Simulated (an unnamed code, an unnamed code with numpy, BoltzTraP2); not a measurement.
## Ga2AsP: |S| of holes against n = N_ionised, fitted and tested on a withheld row

System: Ga2AsP, 2 Ga, 1 P and 1 As in the cell, space group R3m. Cell as run: a = 6.797, b = 6.797, c = 6.797 Å, angles 33.5, 33.5, 33.5°, 4 atoms. From the study “What limits the mobility in Ga2AsP”.

Method: DFT PBEsol, scalar-relativistic, plane waves, PAW (unnamed code). Settings shared by all rows: cutoff 420 eV. The relaxation-time mobilities include in-scattering, computed again from the inputs after a first pass without it. The continuum model cannot tell whether a carrier traps itself on a few atoms, as holes do in many halides and oxides. Two models stand side by side: the polaron model dresses the carrier and counts polar modes alone, while the relaxation-time model keeps the bare mass and adds acoustic and impurity scattering, so their mobilities need not agree. Hellwarth's formula also reads low where kT is well under the phonon energy, by about 3kT/2ħω. These are closed-form models on parabolic, isotropic bands, good for trends.

Parabolic valleys; elastic rates added, polar scattering with in-scattering (Rode's ladder).

Results; the value marked ? is withheld:

| n = N_ionised (cm⁻³) | \|S\| of holes (μV/K) |
| --- | --- |
| 1.000e15 | 1023 |
| 1.000e16 | 828 |
| 1.000e17 | 641 |
| 1.000e18 | 471 |
| 1.000e19 | ? |
| 1.000e20 | 127 |

What |S| of holes should the row at n = N_ionised = 1.000e19 cm⁻³ hold? Fit a suitable law to the other rows.

**Law.** For a non-degenerate semiconductor the Seebeck coefficient moves by (k/e) ln 10 = 198 μV/K for each decade of carriers, a straight line in log10 n. Only rows with |S| over 200 μV/K (a picked bound, near the onset of degeneracy) and past any maximum of |S| are used. In symbols, S = c0 + c1 log10 n, with |S| of holes in μV/K.

**Fit.** Least squares on 4 rows: the means are 16.5 for log10 n and 740.75 for the value; the sums about the means are Sxx = 5 and Sxy = -921.5. So c1 = Sxy/Sxx = -184.3 and c0 = 740.75 − c1 × 16.5 = 3781.7.

| n = N_ionised (cm⁻³) | log10 n | computed | fit | computed − fit |
| --- | --- | --- | --- | --- |
| 1.000e15 | 15 | 1023 | 1017.2 | 5.8 |
| 1.000e16 | 16 | 828 | 832.9 | -4.9 |
| 1.000e17 | 17 | 641 | 648.6 | -7.6 |
| 1.000e18 | 18 | 471 | 464.3 | 6.7 |

The slope is -184 μV/K a decade, 93 % of the non-degenerate 198.

**Prediction.** At n = N_ionised = 1.000e19 cm⁻³, log10 n = 19, so the law predicts 280.0 μV/K. The computed value is 298 μV/K, 18.0 above the prediction (6.4 % of it). The row lies beyond the fitted rows, so this is an extrapolation. The miss is 2.8 times the rms residual of the fit, 6.3.

Wall times in the study that this comes from, which may hold more runs than are used here (PBEsol, Ga2AsP, 4 atoms), all on 2 threads of Intel Xeon Platinum 8488C (Sapphire Rapids), shared host:

| program | run | k-mesh | cutoff | dense mesh | runs | wall time |
| --- | --- | --- | --- | --- | --- | --- |
| unnamed code | SCF | 6×6×6 | 420 eV | – | 2 | 3.7 to 6.7 s each |
| unnamed code | cell relaxation | 9×9×9 | 420 eV | – | 2 | 21 to 29 s each |
| unnamed code | SCF, dense-mesh levels and bands, from a saved state | 9×9×9 | 420 eV | 18×18×18 | 1 | 38 s |
| unnamed code | SCF and states at listed k-points, from a saved state | 9×9×9 | 420 eV | – | 1 | 16 s |
| BoltzTraP2 | BoltzTraP2 interpolation and integration | – | – | 18×18×18 | 1 | 8.5 s |
| unnamed code | relaxation of atoms and states at listed k-points | 6×6×6 | 420 eV | – | 6 | 6.3 to 21 s each |
| unnamed code | DFPT phonons | 9×9×9 | 420 eV | – | 1 | 6.3 min |

[Hosts, paths, dates, database ids (printed as entryN), source tags and the programs' standing remarks are cut or masked in the printed files.]
